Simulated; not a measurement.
In doubt: masses and optical values from hybrid runs of this build are listed as unsure (in some of the runs), which bears on the screening that GW takes from such a start; the elements are of a kind flagged for part-filled d or f shells, though by formal charges that shell is empty here, so the flag may not apply.

Consider CeO2 (Fm-3m).

```cif
data_structure
_symmetry_space_group_name_H-M 'P 1'
_symmetry_Int_Tables_number 1
_cell_length_a 3.8235
_cell_length_b 3.8235
_cell_length_c 3.8235
_cell_angle_alpha 60.000
_cell_angle_beta 60.000
_cell_angle_gamma 60.000
_cell_volume 39.53
loop_
_atom_site_label
_atom_site_type_symbol
_atom_site_fract_x
_atom_site_fract_y
_atom_site_fract_z
_atom_site_occupancy
Ce1 Ce 0.00000 0.00000 0.00000 1
O2 O 0.25000 0.25000 0.25000 1
O3 O 0.75000 0.75000 0.75000 1
```

The cell and positions come from the Crystallography Open Database and are kept as given unless a step says otherwise. Spin-orbit coupling is left out unless a run names it.

Gaps computed with an electronic-structure code without a self-energy: HSE06 3.59 eV, r2SCAN 2.21 eV and PBE0 4.36 eV.

**Question.** Estimate the G0W0@HSE06 gap with 6×6×6 mesh, 117 empty bands, screening to 120 eV, PAW set soft_1 files.

About 4.59 eV: on its mesh the run moves the gap from 3.72 eV by +0.87 eV. Among the scalar-relativistic levels given, PBE0 is nearest (−0.23 eV). Bands and cutoff are finite, so the gap is not at the basis limit. The miss can reach some tenths of an eV and take either sign; the mesh is an error of its own. Empty 4f levels lie among the conduction bands. Their place in the start is unsure; it enters the screening, and the edge itself where they lie low. The runs have no spin polarisation. For a closed low-spin shell that is the natural state; where a d or f shell is open it is a constraint, and the gap is then not the crystal's own. The compound holds f electrons or empty f levels, where one-shot G0W0 is unsure. The many-body steps are scalar-relativistic: spin-orbit coupling is not in them.

Wall times in the study that this comes from, which may hold more runs than are used here (CeO2, 3 atoms), all on 1 × NVIDIA H100 80GB HBM3 (shared by up to 6 runs) with 3 threads of AMD EPYC 7R13 (Zen 3), shared host:

| run | level | k-mesh | cutoff | empty bands | screening cutoff | frequencies | wall time |
| --- | --- | --- | --- | --- | --- | --- | --- |
| SCF and bands | HSE06 | 6×6×6 | 420 eV | – | – | – | 21 s |
| SCF and bands | r2SCAN | 8×8×8 | 500 eV | – | – | – | 5 s |
| G0W0 | HSE06 | 6×6×6 | 420 eV | 117 | 120 eV | contour deformation | 36 s |
| SCF and bands | PBE0 | 6×6×6 | 420 eV | – | – | – | 23 s |

[Paths, hosts, dates, memory and timing lines, banners, echoed tables and standing remarks are left out of the program output.]

[Logs are printed without paths, hosts, clocks, repeated set-up lines and the standing remarks that a program may print on its own settings, such as how far it seeks lower states.]

[Runs of the session that timed out or met a known fault of the program may be left out.]

[Cells called generated may have been cut or substituted from an entry of the Crystallography Open Database or the Materials Project.]

[Hosts, paths, dates, database ids (printed as entryN), source tags and the programs' standing remarks are cut or masked in the printed files.]
